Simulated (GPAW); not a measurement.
# Calculated records

**A GW chain in GPAW: GaAs (P6_3mc)**

Symmetry: P6_3mc, No. 186, hexagonal system. The conventional cell has a = 3.994 Å, b = 3.994 Å, c = 6.586 Å, α = 90.00°, β = 90.00°, γ = 120.00°. Nearest to Ga lie 4 As at 2.45 to 2.46 Å. As has 4 Ga at 2.45 to 2.46 Å nearest. Farther neighbours are not listed.

* method: DFT, LDA, plane waves, PAW (and 1 further level or step)
* program: GPAW 26.7.0
* settings of one run: cutoff 450 eV, GPAW PAW setups 1.2.1 data release, 3×3×2 k-mesh, nbands 594
* cost: 4 runs, 84 s in all on 4 MPI ranks of Intel Xeon Platinum 8259CL at 2.50GHz (Skylake/Cascade Lake), shared host (the runs of this entry)
* notes: The cell and positions are those that the Materials Project relaxed with its own functionals (PBE, PBE+U or r2SCAN), kept fixed. This is not the form that GaAs usually takes at ambient conditions. Limits: no spin-orbit coupling. Bands and cutoff are finite, so the gap is not at the basis limit. The miss can reach some tenths of an eV and take either sign; the mesh is an error of its own. The 3×3×2 mesh is coarse for this cell, which bears on the long-range parts of exchange and screening.
* LDA gap: 0.31 eV, direct
* G0W0 gap on the mesh: 1.53 eV
* GW settings: 3×3×2 mesh, 271 bands, screening to 120 eV, Godby-Needs plasmon pole
* known limits: not at the basis limit; no spin-orbit coupling; coarse k mesh

G0W0 moves the gap on the mesh from 0.31 eV to 1.53 eV (+1.22 eV), with Z of 0.78 and 0.79 at the edges. Only 1 of the mesh's irreducible points was corrected, so a valley elsewhere could overtake.

[Runs of the session that timed out or met a known fault of the program may be left out.]

[Hosts, paths, dates, database ids (printed as entryN), source tags and the programs' standing remarks are cut or masked in the printed files.]
